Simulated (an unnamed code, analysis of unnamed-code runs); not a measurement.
# F_i (4-fold void) (0) in a 64-atom cell of KPF6 (R-3), part 2 of 2

Aim: the structure, spin and electronic states of F_i (4-fold void) in KPF6 (R-3) with charge 0. The model is a cell of 64 host atoms with 1 F put in.

unnamed code; plane-wave PAW DFT, PBEsol; relaxation and single points of a defect supercell.

So far: The structure; Geometry, PBEsol.

## 3. Single point on the relaxed structure

Level of this step: plane-wave PAW DFT, PBEsol; single point of a neutral defect supercell on the structure relaxed with PBEsol; PAW set soft_1 (unnamed code).

This run also reports how far each state near the gap is spread, and the spin density at the nuclei.

File q0_M1.point/input.yaml:

```yaml
crystal:
  checkpoint: "../q0_M1.relax_smeared.run"
  host: checkpoint
basis:
  ecutwfc: 420
  xc_grid: 2
hamiltonian:
  xc: pbesol
  pseudopotentials: { kind: paw, paw: { folder: soft_1 }, xc_functional: pbe }
kpoints:
  mp_grid: { grid: [1, 1, 1] }
magnetization:
  spin_polarized: true
  initial_magnetization: 1
  spin_locking: { lock_magnetization: hard }
scf:
  occupations: { method: fermi_dirac, width: 0.01 }
  max_iter: 100
output:
  forces: true
  eigenvalues: true
  charged_corrections:
    epsilon: [1.89, 1.89, 1.92]
    static_epsilon: [7.5, 7.5, 5.15]
    defect_position: [0.475497, 0.191254, 0.325764]
  eigenstates: { localisation: true }
  populations: true
  efg: {}
  band_densities: [{ bands: [v1, v1] }, { bands: [c1, c1] }]
  write_density: true
  write_potential: true
  volumetric_format: npy
checkpoint:
  read: "../q0_M1.relax_smeared.run"
  write: "../q0_M1.point.run"
  compress: false
  write_wavefunctions: false
  write_every: 100000
```

Command:

```bash
$ dft run input.yaml --threads 4 --pin off --max-ram 11304MiB --backend cpu --events-out ev --progress --plain --runs-dir out
```

Numbers of over 12 decimals in the logs are rounded to 6 here.

The log of the run:

```text
[...]
crystal.checkpoint: the structure is that of <dir>, a `relax` run, at its step 39: its result, under pbesol at a charge of 0 e; 65 atoms read, 0 with a starting moment; crystal.structure_sha256 for this input is
[...]
Crystal: 65 atoms, lattice volume = 870.512 Å³
Basis set: ecut = 420 eV, 16965 PW (Γ), exchange–correlation on 144×144×144 points (8 copies of the dense FFT grid, shifted against one another)
Bands: 293, of which v1, the nominal top of the filled ones, is band 228 counted from 1 (227 counted from 0)
Symmetry: 1 space group operations
[...]
k-points: 1
[...]
Starting moments: Σ|m| = 1 μB on 65 of 65 sites; this step starts from the density that it was given
[...]
SCF iter   1: F=—  HF=-57314.110498 eV  |F-HF|=—  |Δ(HF+E_count)|=         —  Δρ=3.61e-7 (↑2.99e-7 ↓3.61e-7)  dr2=3.17e-9  dr2_m=1.62e-10  M=1.000 μB ∫|m|=1.087 μB  β_m=0.30  ethr=2.22e-12  ⟨swp⟩=5.0  Hψ=1425  notcnv=0
[...]
SCF iter   2: F=-57314.110498 eV  HF=-57314.110498 eV  |F-HF|=1.95e-9  |Δ(HF+E_count)|=   1.22e-9  Δρ=2.65e-7 (↑2.27e-7 ↓2.65e-7)  dr2=2.00e-9  dr2_m=8.74e-11  M=1.000 μB ∫|m|=1.087 μB  ethr=1.00e-12  ⟨swp⟩=7.0  Hψ=2595  notcnv=0
SCF 1 converged in 2 iterations: F = -57314.110498 eV  dr2 = 2.00e-9
[...]
SCF converged after 2 iterations
Magnetization: 1.0000 μB (228.0000 up, 227.0000 down)
Absolute magnetization: 1.0886 μB (∫|ρ↑−ρ↓|, with the PAW one-centre terms)
[...]
Per-site moments (μB) at R_I (Å): [(-0.000641157, 1.053608), (-3.2387266380620167e-6, 0.668465), (-9.519185621757501e-8, 0.670958), [... 62 left out ...]
Free energy (F): -57314.110498 eV
[...]
Internal energy: -57314.110498 eV  (E = F + TS)
E sigma→0 (E₀):  -57314.110498 eV
Fermi energy:    1.438418 (↑ 4.223728, ↓ 1.438418) eV
[...]
--- Forces (eV/Å), atoms counted from 1 ---
  atom   1  K     -0.00077278     0.00014750    -0.00068838
  atom   2  P      0.00352024     0.00642849    -0.00597451
  [... 4 atoms left out ...]
  atom   7  F      0.00139226    -0.00143348    -0.00053437
  atom   8  F      0.00048064     0.00012715    -0.00173134
  [... 5 atoms left out ...]
  atom  14  F     -0.00046690     0.00015819    -0.00026557
  [... 1 atom left out ...]
  atom  16  F      0.00066532    -0.00168892     0.00063789
  [... 16 atoms left out ...]
  atom  33  K      0.00088873     0.00039903    -0.00021220
  [... 2 atoms left out ...]
  atom  36  F      0.00028689    -0.00139621     0.00008269
  atom  37  F     -0.00302075    -0.00347699     0.00090416
  [... 4 atoms left out ...]
  atom  42  P     -0.00051382     0.00420076     0.00289159
  [... 22 atoms left out ...]
  atom  65  F     -0.00014644     0.00061988    -0.00029171
  max |Σ_I F_I| component: 4.81e-6 eV/Å
--- PAW observables at the nuclei: V_zz in 10²¹ V/m², potentials from the cell's mean, atoms counted from 1 ---
  atom   1  K  V_zz =    -1.757682   η = 0.0852   by run symmetry: allowed
            electrostatic potential = -2063.818945 V   contact ρ = 34983.511810 e/Å³   contact ρ_s (e/Å³): all electrons -0.026914, valence -0.026953
  [... 10 lines on atoms farther from the defect left out ...]
  atom   7  F  V_zz =   +19.110808   η = 0.0878   by run symmetry: allowed
[...]
atom   8  F  V_zz =   +17.723737   η = 0.4815   by run symmetry: allowed
[...]
atom  14  F  V_zz =   +19.065683   η = 0.0602   by run symmetry: allowed
[...]
atom  16  F  V_zz =   +19.017236   η = 0.1036   by run symmetry: allowed
[...]
atom  33  K  V_zz =    -1.756950   η = 0.0846   by run symmetry: allowed
[...]
atom  36  F  V_zz =   +19.110943   η = 0.0887   by run symmetry: allowed
[...]
atom  37  F  V_zz =   +17.707551   η = 0.4858   by run symmetry: allowed
[...]
atom  42  P  V_zz =    +0.233058   η = 0.5670   by run symmetry: allowed
[...]
atom  65  F  V_zz =   +36.238335   η = 0.1159   by run symmetry: allowed
[...]
--- Band table (eV) ---
[...]
--- Löwdin populations: 65 sites ---
  site symbol       q [e]    m [muB]
     0      K      8.1640    -0.0009
     1      P      2.6374    -0.0000
  [... 4 atoms left out ...]
     6      F      7.4510     0.0003
     7      F      7.3646     0.1302
  [... 5 atoms left out ...]
    13      F      7.4459    -0.0004
  [... 1 atom left out ...]
    15      F      7.4586     0.0001
  [... 16 atoms left out ...]
    32      K      8.1640    -0.0009
  [... 2 atoms left out ...]
    35      F      7.4510     0.0002
    36      F      7.3641     0.1312
  [... 4 atoms left out ...]
    41      P      2.6368    -0.0001
  [... 22 atoms left out ...]
    64      F      7.2384     0.7052
  spilling = 0.008305 (of n_electrons = 455.000000)
--- Band densities, each state counted as filled ---
  window                                       electrons  max residual (eV)  cut levels
  bands: [v1, v1]                    1.000000 + 1.000000             5.4e-6           0
  bands: [c1, c1]                    1.000000 + 1.000000             1.2e-5           0
```

It took 15 s on 4 threads of Arm Neoverse V2, shared host; peak memory 1.6 GiB; 58 s of CPU time.

States next to the filling edge at the first k-point, on the run's own zero (eigenstates.tsv). The participation number counts the atoms that a state is spread over, of 65; bands count from 0.

| spin | band | energy (eV) | occupation | participation | largest share on | share |
| --- | --- | --- | --- | --- | --- | --- |
| down | 221 | 0.382 | 1.00 | 15.0 | F7 | 0.09 |
| down | 222 | 0.398 | 1.00 | 11.6 | F65 | 0.22 |
| down | 223 | 0.407 | 1.00 | 34.8 | F56 | 0.05 |
| down | 224 | 0.495 | 1.00 | 15.3 | F7 | 0.10 |
| down | 225 | 0.584 | 1.00 | 26.3 | F31 | 0.05 |
| down | 226 | 0.760 | 1.00 | 1.6 | F65 | 0.78 |
| down | 227 | 2.117 | 0.00 | 2.1 | F65 | 0.67 |
| down | 228 | 7.873 | 0.00 | 62.9 | P2 | 0.02 |
| down | 229 | 9.412 | 0.00 | 27.2 | P2 | 0.07 |
| down | 230 | 9.491 | 0.00 | 46.4 | P26 | 0.05 |
| down | 231 | 9.514 | 0.00 | 21.9 | P10 | 0.11 |
| up | 222 | 0.379 | 1.00 | 19.0 | F24 | 0.08 |
| up | 223 | 0.380 | 1.00 | 15.0 | F35 | 0.11 |
| up | 224 | 0.406 | 1.00 | 35.9 | F56 | 0.04 |
| up | 225 | 0.475 | 1.00 | 18.6 | F59 | 0.08 |
| up | 226 | 0.520 | 1.00 | 10.0 | F65 | 0.19 |
| up | 227 | 0.578 | 1.00 | 26.1 | F31 | 0.06 |
| up | 228 | 7.869 | 0.00 | 63.0 | P2 | 0.02 |
| up | 229 | 9.397 | 0.00 | 27.0 | P58 | 0.08 |
| up | 230 | 9.485 | 0.00 | 46.4 | P26 | 0.05 |
| up | 231 | 9.513 | 0.00 | 22.0 | P10 | 0.11 |
| up | 232 | 9.635 | 0.00 | 26.0 | P2 | 0.08 |

Under PBEsol at the zone centre alone, the highest filled state is spin down, spread over 2 of 65 atoms, and the lowest empty one, 1.36 eV above it, is spin down, spread over 2 of 65 atoms.

Löwdin populations of the atoms near the centre, and their excess over far atoms of the same element, which can also hold differences between inequivalent host sites (the log counts sites from 0):

| atom | distance from the centre (Å) | electrons | excess |
| --- | --- | --- | --- |
| F65 | 1.01 | 7.238 | -0.217 |
| F7 | 1.90 | 7.451 | -0.005 |
| F36 | 2.06 | 7.451 | -0.005 |
| F8 | 2.30 | 7.365 | -0.091 |
| F37 | 2.31 | 7.364 | -0.092 |
| K1 | 2.49 | 8.164 | 0.004 |
| F14 | 2.61 | 7.446 | -0.010 |
| P42 | 2.74 | 2.637 | 0.000 |

The largest moments in the atoms' spheres: F65 0.67, F37 0.13, F8 0.12, F52 0.01, F22 0.01, F43 0.01 μB.

Isotropic hyperfine couplings from the contact spin densities (Fermi contact term with core polarisation, no dipolar part), the largest:

| atom | isotope | distance from the centre (Å) | contact spin density (e/Å³) | A (MHz) |
| --- | --- | --- | --- | --- |
| F37 | 19F | 2.31 | 0.541 | 337.2 |
| F8 | 19F | 2.30 | 0.539 | 336.0 |
| F65 | 19F | 1.01 | 0.152 | 94.9 |
| F52 | 19F | 4.46 | 0.00987 | 6.2 |
| F22 | 19F | 4.09 | 0.00977 | 6.1 |
| P58 | 31P | 3.29 | -0.0215 | -5.8 |
| P34 | 31P | 3.57 | -0.0211 | -5.7 |
| F14 | 19F | 2.61 | -0.00716 | -4.5 |
| F44 | 19F | 3.71 | -0.00711 | -4.4 |
| F43 | 19F | 3.87 | 0.00678 | 4.2 |

Spin density in the bc plane at fractional x = 0.475, through the centre, with atoms of F and P within 0.45 Å of it.

Values in units of 1e-1 e/Å³, 13 rows by 16 columns, each cell a mean:
```
0.0 0.0 0.0 0.0 0.0 0.0 0.0 0.0 0.0 0.0 0.0 0.0 0.0 0.0 0.0 0.0
0.0 0.0 0.0 0.0 0.0 0.0 0.0 0.0 0.0 0.0 0.0 0.0 0.0 0.0 0.0 0.0
0.0 0.0 0.0 0.0 0.0 0.0 0.0 0.0 0.0 0.0 0.0 0.0 0.0 0.0 0.0 0.0
0.0 0.0 0.0 0.0 0.0 0.0 0.0 0.0 0.0 0.0 0.0 0.0 0.0 0.0 0.0 0.0
0.0 0.0 0.0 0.0 0.0 0.0 0.0 0.0 0.0 0.0 0.0 0.0 0.0 0.0 0.0 0.0
0.0 0.0 0.0 0.0 0.0 0.0 0.0 0.0 0.0 0.0 0.0 0.0 0.0 0.0 0.0 0.0
0.0 0.0 0.0 0.0 0.0 0.0 0.0 0.0 0.0 0.0 0.0 0.0 0.0 0.0 0.0 0.0
0.0 0.0 0.0 0.0 0.0 0.0 0.0 0.0 0.0 0.0 0.0 0.0 0.0 0.0 0.0 0.0
0.0 0.0 0.0 0.0 0.5 0.2 0.0 0.0 0.0 0.0 0.0 0.0 0.0 0.0 0.0 0.0
0.0 0.0 0.3 5.2 3.9 0.5 0.0 0.0 0.0 0.0 0.0 0.0 0.0 0.0 0.0 0.0
0.0 0.0 0.2 3.5 1.1 0.0 0.0 0.0 0.0 0.0 0.0 0.0 0.0 0.0 0.0 0.0
0.0 0.2 0.1 0.0 0.0 0.0 0.0 0.0 0.0 0.0 0.0 0.0 0.0 0.0 0.0 0.0
0.0 0.0 0.0 0.0 0.0 0.0 0.0 0.0 0.0 0.0 0.0 0.0 0.0 0.0 0.0 0.0
```
Columns run along b (9.7 Å), rows up along c (9.7 Å). Atoms in or near the plane, at fractional coordinates: F at (0.11, 0.63), F at (0.62, 0.12), F at (0.61, 0.62), P at (0.99, 0.99), P at (0.00, 0.50), P at (0.50, 0.00), P at (0.51, 0.51), F at (0.25, 0.25).

Valence density in the bc plane at fractional x = 0.475, through the centre, with atoms of F and P within 0.45 Å of it. It is the smooth field of the valence electrons, not physical close to the nuclei.

Values in units of 1e0 e/Å³, 13 rows by 16 columns, each cell a mean:
```
0.5 0.4 0.2 0.0 0.0 0.2 0.6 0.6 0.6 0.4 0.1 0.0 0.1 0.2 0.6 0.5
0.4 0.2 0.1 0.0 0.1 0.9 1.5 0.5 0.4 0.3 0.1 0.0 0.1 0.4 0.7 0.4
0.1 0.1 0.0 0.0 0.1 0.4 0.5 0.1 0.1 0.1 0.0 0.0 0.0 0.2 0.2 0.1
0.1 0.4 0.5 0.1 0.0 0.0 0.0 0.0 0.1 0.2 0.3 0.1 0.0 0.0 0.0 0.0
0.5 5.5 5.8 0.4 0.0 0.1 0.1 0.1 0.4 3.4 3.5 0.3 0.0 0.1 0.1 0.1
0.8 2.4 1.7 0.2 0.1 0.7 1.4 0.7 0.7 2.1 1.4 0.1 0.0 0.2 0.6 0.6
0.5 0.4 0.1 0.0 0.1 0.6 1.1 0.7 0.6 0.5 0.1 0.0 0.0 0.2 0.6 0.5
0.6 0.4 0.1 0.0 0.0 0.1 0.2 0.5 1.2 0.8 0.1 0.0 0.1 0.6 1.1 0.6
0.2 0.1 0.1 0.4 0.6 0.2 0.1 0.2 0.6 0.3 0.1 0.0 0.1 0.8 0.9 0.2
0.0 0.0 0.3 3.8 5.5 0.5 0.0 0.0 0.0 0.1 0.1 0.0 0.0 0.1 0.1 0.0
0.1 0.2 0.3 1.3 1.4 0.2 0.0 0.0 0.2 1.6 2.2 0.3 0.0 0.0 0.0 0.1
0.5 0.9 0.4 0.1 0.1 0.1 0.2 0.3 0.6 5.1 5.7 0.5 0.0 0.1 0.2 0.3
0.5 0.6 0.2 0.0 0.0 0.2 0.6 0.6 0.5 1.0 0.5 0.1 0.1 0.3 0.5 0.5
```
Columns run along b (9.7 Å), rows up along c (9.7 Å). Atoms in or near the plane, at fractional coordinates: F at (0.11, 0.63), F at (0.62, 0.12), F at (0.61, 0.62), P at (0.99, 0.99), P at (0.00, 0.50), P at (0.50, 0.00), P at (0.51, 0.51), F at (0.25, 0.25).

Electrostatic potential energy in the bc plane at fractional x = 0.475, through the centre, with atoms of F and P within 0.45 Å of it. With pseudopotentials it is smooth inside the atoms' cores, unlike the true potential.

Ten even steps from '0' (-45 eV) to '9' (10 eV), each cell a mean:
```
026899999985000379999998500
258999999986323789999998631
789999999756778899999998777
999999999757999999999999899
999999999999999999999999999
999999999999999999999999999
999999999999999999999999999
995359999999999866899999999
861028999999998512699999999
651149999988866413899999987
135799999755421368999999751
016899999755200278999998720
027899999986201489999998620
468999999998655689999998753
889999999999876799999986688
999999999999998999999987799
999998558999999999999999999
999995115999999999999999999
999994127999999999999999999
999998789999999854799999999
998899999999998511499999999
777899999999877301699999987
147899999997422457999999852
016899999985000279999998610
```
Columns run along b (9.7 Å; values clipped at the 3rd and 97th percentile), rows up along c (9.7 Å). Atoms in or near the plane, at fractional coordinates: F at (0.11, 0.63), F at (0.62, 0.12), F at (0.61, 0.62), P at (0.99, 0.99), P at (0.00, 0.50), P at (0.50, 0.00), P at (0.51, 0.51), F at (0.25, 0.25).

## 4. Summary of results

```
charge                                                                 : 0
total moment                                                           : 1.00 μB, locked in the input
energy gained in the first finished relaxation of this state as set up : 3.38 eV, from the start as set up
largest displacement from the places given at the start                : 1.01 Å
neighbours of F65                                                      : F 2.07, F 2.07, K 2.55, K 2.55, F 2.79, F 2.79, F 2.84, F 2.84 Å
highest filled state at the first k-point                              : spin down, spread over 2 of 65 atoms
lowest empty state at the first k-point                                : 1.36 eV above it, spin down, spread over 2 of 65 atoms
largest moment in an atom's sphere                                     : 0.67 μB on F65
largest contact hyperfine coupling                                     : 337 MHz (19F, F37)
```

At charge 0 the cell relaxes by 3.38 eV from its start (a figure that depends in part on that start) in its first finished relaxation; after the last one (PBEsol) atoms stand up to 1.01 Å from the places given at the start; at the first k-point the highest filled state is spread over 2 of 65 atoms and the lowest empty one lies 1.36 eV above it. The energy fell by 3.383 eV from the randomly displaced start; against the sites as typed, F65 ends farthest off, by 1.01 Å, once the mean shift is taken out. F65 ends 1.01 Å from where it was put, so the defect's name tells the start alone. Keep in mind: sampling at the zone centre alone can move energies of charged and open-shell states by tenths of an eV or more in cells of this size; PBEsol makes the gap too small and tends to spread out bound carriers.

[Logs are printed without paths, hosts, clocks, repeated set-up lines and the standing remarks that a program may print on its own settings, such as how far it seeks lower states.]

[Hosts, paths, dates, database ids (printed as entryN), source tags and the programs' standing remarks are cut or masked in the printed files.]

[A defect's name tells the site on which it was built; relaxed atoms can leave that site.]

[For some hosts the program warned that the k-mesh of the response run may be too coarse for force constants and the static dielectric constant; such warnings are not shown here.]
